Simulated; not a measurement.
**C (Fd-3m): B_C, q = +1**

One charge state (+1) of a substitutional impurity in C (Fd-3m), run in a cell of 128 host atoms with 1 C taken out and 1 B put in.

Main program and level: unnamed code; plane-wave PAW DFT, PBEsol; relaxation and single points of a defect supercell at fixed charge in a uniform background.

## Step 1: Starting point

The cell holds 128 atoms: 127 C and 1 B. Cell: a = 10.052 Å, b = 10.052 Å, c = 10.052 Å, α = 60.0°, β = 60.0°, γ = 60.0°. It derives from C (space group Fd-3m). Nearest the centre at fractional (0.500, 0.500, 0.500): B85 at 0.00 Å, C86 at 1.54 Å, C54 at 1.54 Å, C78 at 1.54 Å, C84 at 1.54 Å, C53 at 2.51 Å, C55 at 2.51 Å, C83 at 2.51 Å. The cell carries charge +1.

The host's dielectric constants go in as inputs: 5.87 for the electrons alone, 5.87 with the ions, from a response run on this crystal (DFPT, PBEsol) at that run's own cell.

The cell's shortest repeat is 10.1 Å.

## Step 2: Geometry, PBEsol

Random displacements of about 0.05 Å break the site symmetry at the start, so that the relaxation can reach a distorted minimum if there is one. Forces are taken at one point at (¼, ¼, ¼). The cell holds 1 electron fewer than the neutral one, with a uniform background that keeps it neutral on the whole.

Contents of qp1.relax/input.yaml:

```yaml
crystal:
  lattice:
    - [0.0, 1.77688093, 1.77688093]
    - [1.77688093, 0.0, 1.77688093]
    - [1.77688093, 1.77688093, 0.0]
  atoms:
    - { symbol: C, position: [0.0, 0.0, 0.0] }
    - { symbol: C, position: [0.25, 0.25, 0.25] }
  supercell: [4, 4, 4]
  defects: [{ substitution: { at: 84, symbol: B } }]
total_charge: 1
basis:
  ecutwfc: 420
  xc_grid: 2
hamiltonian:
  xc: pbesol
  pseudopotentials: { kind: paw, paw: { folder: soft_1 }, xc_functional: pbe }
kpoints:
  mp_grid: { grid: [1, 1, 1], shift: [0.25, 0.25, 0.25] }
scf:
  occupations: { method: fixed }
  max_iter: 60
output:
  forces: true
  charged_corrections: { epsilon: 5.87, static_epsilon: 5.87 }
relax:
  f_tol: 0.02
  max_steps: 80
  random_displacement: { amplitude: 0.05, seed: 2412 }
checkpoint:
  write: "../qp1.relax.run"
  compress: false
  write_wavefunctions: true
  write_every: 100000
```

Started as:

```
> dft run input.yaml --threads 4 --pin off --max-ram 7536MiB --backend cpu --events-out ev --progress --plain --runs-dir out
```

Numbers of over 12 decimals in the logs are rounded to 6 here.

Output:

```text
[... repeated set-up lines and file paths are left out, and long positions are rounded to six places ...]
Engine: dft, aarch64-unknown-linux-gnu
Pseudopotentials: kind: paw
Pseudopotential: C, paw, valence charge 4, recommended cutoff 420 eV (normal), soft_1/C.paw
Pseudopotential: B, paw, valence charge 3, recommended cutoff 420 eV (normal), soft_1/B.paw
Functional definition: PBEsol
  exchange = pbesol_x
  correlation = pbesol_c
Crystal: 128 atoms, lattice volume = 718.100 Å³
Basis set: ecut = 420 eV, 14163 PW (Γ), exchange–correlation on 144×144×144 points (8 copies of the dense FFT grid, shifted against one another)
Bands: 383, of which v1, the nominal top of the filled ones, is band 255 counted from 1 (254 counted from 0)
Symmetry: 1 space group operations
k-points: 1
Non-local potential: C, projectors of the file, l = 0: 2, l = 1: 2, l = 2: 1
Non-local potential: B, projectors of the file, l = 0: 2, l = 1: 2, l = 2: 1
PAW form: soft (Blöchl's): semilocal exchange-correlation on the pseudo side does not see the compensation charge
PAW frozen core: C, regenerated for the run's functional, and the local potential with it (the file was generated under x = pbe(κ = 0.804, μ = 0.219515), c = pbe(β = 0.066725))
PAW frozen core: B, regenerated for the run's functional, and the local potential with it (the file was generated under x = pbe(κ = 0.804, μ = 0.219515), c = pbe(β = 0.066725))
PAW one-centre angular grid: C, 110 points (default); XC on 64 Gauss nodes
PAW one-centre angular grid: B, 110 points (default); XC on 64 Gauss nodes
Initial density: superposition of atomic densities (chi_scale 0.1, normalization cell, long waves kept (reshape's long-wave potential 0.12 eV rms))
Initial wavefunctions: pseudopotential atomic-orbital guess
Functional: x = pbesol(κ = 0.804, μ = 0.123457), c = pbesol(β = 0.046)
SCF iter   1: F=—  HF=-31520.753854 eV  |F-HF|=—  |Δ(HF+E_count)|=         —  Δρ=1.41e-1  dr2=1.06e2  ethr=3.10e-3  ⟨swp⟩=4.0  Hψ=1299  notcnv=0  defer=122
preconditioner: auto → Resta (q_TF=auto, 2.577 Å⁻¹)  ε∞=4.3  [insulator: Δε(μ)=0.167 eV  Ē_g=17.189 eV  n_scr=180 (ndim 8)  ℏωp=31.3 eV  f_vac=0.000  ε∞_Penn≈4.3]
SCF iter   2: F=—  HF=-31492.090222 eV  |F-HF|=—  |Δ(HF+E_count)|=    2.87e1  Δρ=7.63e-2  dr2=3.08e1  ethr=3.10e-3  ⟨swp⟩=2.0  Hψ=653  notcnv=0  defer=121
SCF iter   3: F=—  HF=-31480.286042 eV  |F-HF|=—  |Δ(HF+E_count)|=    1.18e1  Δρ=7.47e-3  dr2=2.88e-1  ethr=3.10e-3  ⟨swp⟩=2.0  Hψ=524  notcnv=0  defer=125
SCF iter   4: F=—  HF=-31480.348763 eV  |F-HF|=—  |Δ(HF+E_count)|=   6.27e-2  Δρ=2.78e-3  dr2=3.86e-2  ethr=5.66e-5  ⟨swp⟩=3.0  Hψ=648  notcnv=0  defer=126
SCF iter   5: F=—  HF=-31480.366712 eV  |F-HF|=—  |Δ(HF+E_count)|=   1.79e-2  Δρ=6.75e-4  dr2=5.19e-3  ethr=7.57e-6  ⟨swp⟩=3.0  Hψ=466  notcnv=0  defer=126
SCF iter   6: F=—  HF=-31480.365768 eV  |F-HF|=—  |Δ(HF+E_count)|=   9.44e-4  Δρ=1.71e-4  dr2=2.21e-4  ethr=1.02e-6  ⟨swp⟩=2.0  Hψ=384  notcnv=0  defer=126
SCF iter   7: F=-31480.365820 eV  HF=-31480.365818 eV  |F-HF|=1.99e-6  |Δ(HF+E_count)|=   4.96e-5  Δρ=3.67e-5  dr2=5.04e-6  ethr=1.96e-9  ⟨swp⟩=3.0  Hψ=1402  notcnv=0
SCF 1 converged in 7 iterations: F = -31480.365820 eV  dr2 = 5.04e-6
  greatest PAW one-centre occupation: 0.659 electrons in one spin orbital (limit 2), on the C atom at site 85 (counted from 0), in its partial waves of l = 0
relax step   1: F+E_penalty+E_count = -31480.36582000 eV  Δ(F+E_penalty+E_count) = +0.000e0 eV  max|allowed force component| = 3.802e0 eV/Å  Δτ_max = 0.0000 Å  (7 SCF iters, dr2 threshold 1.00e-5 eV, accepted)
[... the SCF cycles and remarks between the steps are left out from here to the last step ...]
relax step   2: F+E_penalty+E_count = -31486.23258166 eV  Δ(F+E_penalty+E_count) = -5.867e0 eV  max|allowed force component| = 1.688e0 eV/Å  Δτ_max = 0.0658 Å  (5 SCF iters, dr2 threshold 1.00e-4 eV, accepted)
relax step   3: F+E_penalty+E_count = -31487.62098932 eV  Δ(F+E_penalty+E_count) = -1.388e0 eV  max|allowed force component| = 6.330e-1 eV/Å  Δτ_max = 0.0448 Å  (5 SCF iters, dr2 threshold 1.00e-4 eV, accepted)
relax step   4: F+E_penalty+E_count = -31487.01283864 eV  Δ(F+E_penalty+E_count) = +6.082e-1 eV  max|allowed force component| = 3.707e0 eV/Å  Δτ_max = 0.1191 Å  (5 SCF iters, dr2 threshold 5.63e-5 eV, rejected (line search))
relax step   5: F+E_penalty+E_count = -31487.66428489 eV  Δ(F+E_penalty+E_count) = -4.330e-2 eV  max|allowed force component| = 5.467e-2 eV/Å  Δτ_max = 0.0189 Å  (7 SCF iters, accepted)
relax step   6: F+E_penalty+E_count = -31487.66570775 eV  Δ(F+E_penalty+E_count) = -1.423e-3 eV  max|allowed force component| = 5.499e-2 eV/Å  Δτ_max = 0.0023 Å  (5 SCF iters, accepted)
relax step   7: F+E_penalty+E_count = -31487.66027837 eV  Δ(F+E_penalty+E_count) = +5.429e-3 eV  max|allowed force component| = 4.995e-1 eV/Å  Δτ_max = 0.0180 Å  (6 SCF iters, rejected (line search))
relax step   8: F+E_penalty+E_count = -31487.67220270 eV  Δ(F+E_penalty+E_count) = -6.495e-3 eV  max|allowed force component| = 1.239e-1 eV/Å  Δτ_max = 0.0065 Å  (6 SCF iters, accepted)
relax step   9: F+E_penalty+E_count = -31487.67462708 eV  Δ(F+E_penalty+E_count) = -2.424e-3 eV  max|allowed force component| = 1.615e-1 eV/Å  Δτ_max = 0.0154 Å  (5 SCF iters, dr2 threshold 1.54e-5 eV, accepted)
relax step  10: F+E_penalty+E_count = -31487.68229006 eV  Δ(F+E_penalty+E_count) = -7.663e-3 eV  max|allowed force component| = 1.179e-1 eV/Å  Δτ_max = 0.0071 Å  (4 SCF iters, dr2 threshold 2.61e-5 eV, accepted)
relax step  11: F+E_penalty+E_count = -31487.68558111 eV  Δ(F+E_penalty+E_count) = -3.291e-3 eV  max|allowed force component| = 7.963e-2 eV/Å  Δτ_max = 0.0043 Å  (4 SCF iters, dr2 threshold 7.40e-6 eV, accepted)
relax step  12: F+E_penalty+E_count = -31487.68622720 eV  Δ(F+E_penalty+E_count) = -6.461e-4 eV  max|allowed force component| = 5.129e-2 eV/Å  Δτ_max = 0.0057 Å  (4 SCF iters, dr2 threshold 2.89e-6 eV, accepted)
relax step  13: F+E_penalty+E_count = -31487.68604816 eV  Δ(F+E_penalty+E_count) = +1.790e-4 eV  max|allowed force component| = 3.820e-2 eV/Å  Δτ_max = 0.0022 Å  (5 SCF iters, dr2 threshold 1.09e-6 eV, rejected (line search))
relax step  14: F+E_penalty+E_count = -31487.68622838 eV  Δ(F+E_penalty+E_count) = -1.187e-6 eV  max|allowed force component| = 5.122e-2 eV/Å  Δτ_max = 0.0000 Å  (6 SCF iters, accepted)
relax step  15: F+E_penalty+E_count = -31487.68605669 eV  Δ(F+E_penalty+E_count) = +1.717e-4 eV  max|allowed force component| = 3.862e-2 eV/Å  Δτ_max = 0.0022 Å  (5 SCF iters, dr2 threshold 1.09e-6 eV, rejected (line search))
SCF iter   1: F=—  HF=-31487.688140 eV  |F-HF|=—  |Δ(HF+E_count)|=         —  Δρ=5.02e-4  dr2=1.54e-3  ethr=3.01e-6  ⟨swp⟩=4.0  Hψ=665  notcnv=0  defer=126
SCF iter   2: F=—  HF=-31487.687760 eV  |F-HF|=—  |Δ(HF+E_count)|=   3.80e-4  Δρ=2.26e-4  dr2=2.13e-4  ethr=3.02e-7  ⟨swp⟩=3.0  Hψ=587  notcnv=0  defer=121
SCF iter   3: F=—  HF=-31487.687676 eV  |F-HF|=—  |Δ(HF+E_count)|=   8.38e-5  Δρ=5.16e-5  dr2=1.27e-5  ethr=4.18e-8  ⟨swp⟩=3.0  Hψ=508  notcnv=0  defer=121
SCF iter   4: F=—  HF=-31487.686998 eV  |F-HF|=—  |Δ(HF+E_count)|=   6.78e-4  Δρ=1.06e-5  dr2=1.23e-6  ethr=2.49e-9  ⟨swp⟩=2.0  Hψ=437  notcnv=0  defer=121
SCF iter   5: F=—  HF=-31487.686998 eV  |F-HF|=—  |Δ(HF+E_count)|=   1.38e-7  Δρ=3.89e-6  dr2=1.15e-7  ethr=2.41e-10  ⟨swp⟩=2.0  Hψ=453  notcnv=0  defer=121
SCF iter   6: F=-31487.686998 eV  HF=-31487.686998 eV  |F-HF|=1.24e-9  |Δ(HF+E_count)|=   6.58e-9  Δρ=9.71e-7  dr2=5.14e-9  ethr=1.96e-11  ⟨swp⟩=4.0  Hψ=898  notcnv=0
SCF 16 converged in 6 iterations: F = -31487.686998 eV  dr2 = 5.14e-9
relax step  16: F+E_penalty+E_count = -31487.68699783 eV  Δ(F+E_penalty+E_count) = -7.694e-4 eV  max|allowed force component| = 1.606e-2 eV/Å  Δτ_max = 0.0011 Å  (6 SCF iters, accepted)
NSCF: frozen V_eff on 1 k-points
the band table was solved once a step of the walk had ended and its energy, with any forces and stress, was formed, with the checks that follow a solve (1852 applications of the Hamiltonian). They found nothing against the state; [...]
SCF converged after 6 iterations
Free energy (F): -31487.686998 eV
Harris-Foulkes:  -31487.686998 eV  (|F-HF|=1.24e-9)
Internal energy: -31487.686998 eV  (E = F + TS)
E sigma→0 (E₀):  -31487.686998 eV
Fermi energy:    13.328281 eV
--- Per-component energies (eV) ---
  E_band       = 2264.281264
  E_kinetic    = 11467.096810
  E_local      = -6951.306783  (includes V_loc(G=0)·N_el)
  E_nonlocal   = 2923.627404
  E_hartree    = 1655.638133
  E_xc         = -6049.201352
  E_vxc        = -7491.775501  (∫ρ·V_xc dr)
  E_paw        = -12277.096819  (= ΣΔE_a)
  E_vpaw       = -994.639724  (= ΣTr[D̂ρ^β])
  E_aug_tail   = 0.002594  (compensation charges beyond the density's cutoff)
  E_ewald      = -22259.141456
  E_core_change = 2.694473  (= ΣΔE_core)
  E_smearing   = -0.000000  (= −TS)
  E_closure    = 0.000000  (closes the sum)
  E_deformation_potential = 21.827096  (in the stress; not in F)
  Σ components = -31487.686998   (vs F -31487.686998, Δ=0.00e0)
--- Forces (eV/Å), atoms counted from 1 ---
  atom   1  C     -0.00363670     0.00344835    -0.00147511
  atom   2  C      0.00109090     0.00259764     0.00115724
  [... 50 atoms left out ...]
  atom  53  C     -0.00168620     0.00584555     0.00684350
  atom  54  C      0.00663135    -0.00926989     0.00768255
  atom  55  C     -0.00453071     0.00481008     0.00730410
  [... 5 atoms left out ...]
  atom  61  C     -0.00286053     0.00464384     0.00395786
  [... 16 atoms left out ...]
  atom  78  C      0.00516237    -0.00781896     0.00188118
  atom  79  C     -0.00490085     0.00504897    -0.00073936
  [... 4 atoms left out ...]
  atom  84  C      0.01308813    -0.00557314     0.00068350
  atom  85  B     -0.00728046     0.00962047     0.00283503
  atom  86  C      0.00248400    -0.01606142     0.00143089
  atom  87  C     -0.00376463    -0.00486513    -0.00143512
  [... 41 atoms left out ...]
  max |Σ_I F_I| component: 3.74e-6 eV/Å
--- Charged-cell corrections in eV (Makov–Payne, q = +1.000 e, ε = 5.870) ---
  F (periodic)     = -31487.686998  (uncorrected; the corrections below are reported, never added to it)
  E_corr1          = +0.395605  (monopole, q²α_M/2εL)
  F Makov-Payne    = -31487.291393  (F + E_corr1; no measured alignment; for a localised charge, not one spread in a band: unchecked)
  no potential alignment in this run, which stands beside a crystal: run the host's input off dft write-host-input, and read the two finished runs by dft place-levels (neither reads a slab, a wire or a sheet, whose cell leaves a vacuum)
--- Band table (eV) ---
  k-point 0: bands = ["-8.0625", "-7.1988", "-6.6453", "-6.6432", [... 375 left out ...] "24.4322", "24.4505", "24.4562", "24.5305"]
--- Relaxed structure (16 steps of the walk, 12 accepted, 0 SCFs on fresh bases) ---
  F+E_penalty+E_count = -31487.68699783 eV   max|allowed force component| = 1.606e-2 eV/Å
  atoms:
    - { symbol: C, position: [0.000467, -2.5532374691010327e-5, -0.000346] }
    - { symbol: C, position: [0.063236, 0.061663, 0.062431] }
    [... 50 atoms left out ...]
    - { symbol: C, position: [0.249077, 0.500812, 0.500201] }
    - { symbol: C, position: [0.308288, 0.561415, 0.565184] }
    - { symbol: C, position: [0.248569, 0.501158, 0.749996] }
    [... 5 atoms left out ...]
    - { symbol: C, position: [0.249666, 0.750802, 0.499854] }
    [... 16 atoms left out ...]
    - { symbol: C, position: [0.565446, 0.304200, 0.564604] }
    - { symbol: C, position: [0.500235, 0.250835, 0.749151] }
    [... 4 atoms left out ...]
    - { symbol: C, position: [0.566026, 0.561417, 0.307431] }
    - { symbol: B, position: [0.499397, 0.503710, 0.498623] }
    - { symbol: C, position: [0.565259, 0.562312, 0.564440] }
    - { symbol: C, position: [0.500805, 0.501144, 0.749809] }
    [... 41 atoms left out ...]
```

Run time: 3.3 min. Hardware: 4 threads of Arm Neoverse V1, shared host; peak memory 1.9 GiB; 12 min of CPU time.

Relaxation path:

| step | energy less that of the first step (eV) | largest force component (eV/Å) |
| --- | --- | --- |
| 1 | 0.0000 | 3.8015 |
| 2 | -5.8668 | 1.6881 |
| 3 | -7.2552 | 0.6330 |
| 4 | -6.6470 | 3.7068 |
| 5 | -7.2985 | 0.0547 |
| 6 | -7.2999 | 0.0550 |
| 7 | -7.2945 | 0.4995 |
| 8 | -7.3064 | 0.1239 |
| 9 | -7.3088 | 0.1615 |
| 10 | -7.3165 | 0.1179 |
| 11 | -7.3198 | 0.0796 |
| 12 | -7.3204 | 0.0513 |
| 13 | -7.3202 | 0.0382 |
| 14 | -7.3204 | 0.0512 |
| 15 | -7.3202 | 0.0386 |
| 16 | -7.3212 | 0.0161 |

Relaxation steps 4, 7, 13, 15 were tried and not accepted.

The atoms that moved most (Å, from the sites as typed, ahead of the random displacement, the mean shift of all atoms taken out):

| atom | dx | dy | dz | length |
| --- | --- | --- | --- | --- |
| C78 | -0.040 | 0.033 | -0.040 | 0.065 |
| C84 | -0.040 | -0.014 | 0.016 | 0.045 |
| C54 | 0.016 | -0.014 | -0.039 | 0.044 |
| C86 | 0.017 | 0.031 | 0.017 | 0.039 |
| B85 | 0.021 | -0.017 | 0.020 | 0.034 |
| C55 | 0.012 | -0.013 | -0.004 | 0.018 |
| C115 | -0.004 | -0.013 | 0.012 | 0.018 |
| C87 | 0.011 | 0.002 | 0.012 | 0.017 |

The largest force component ends at 0.0161 eV/Å, within the tolerance of 0.02 eV/Å. The energy fell by 7.32 eV, counted from the randomly displaced start.

Neighbours of B85 at the end:

| atom | distance (Å) |
| --- | --- |
| C86 | 1.562 |
| C54 | 1.569 |
| C84 | 1.570 |
| C78 | 1.637 |
| C61 | 2.497 |
| C91 | 2.497 |
| C93 | 2.498 |
| C87 | 2.519 |
| C117 | 2.519 |
| C53 | 2.523 |
| C83 | 2.523 |
| C55 | 2.524 |
| C115 | 2.524 |
| C79 | 2.530 |
| C109 | 2.530 |
| C77 | 2.538 |

[end of part 1 of 2]

[Logs are printed without paths, hosts, clocks, repeated set-up lines and the standing remarks that a program may print on its own settings, such as how far it seeks lower states.]

[Hosts, paths, dates, database ids (printed as entryN), source tags and the programs' standing remarks are cut or masked in the printed files.]

[A defect's name tells the site on which it was built; relaxed atoms can leave that site.]

[For some hosts the program warned that the k-mesh of the response run may be too coarse for force constants and the static dielectric constant; such warnings are not shown here.]
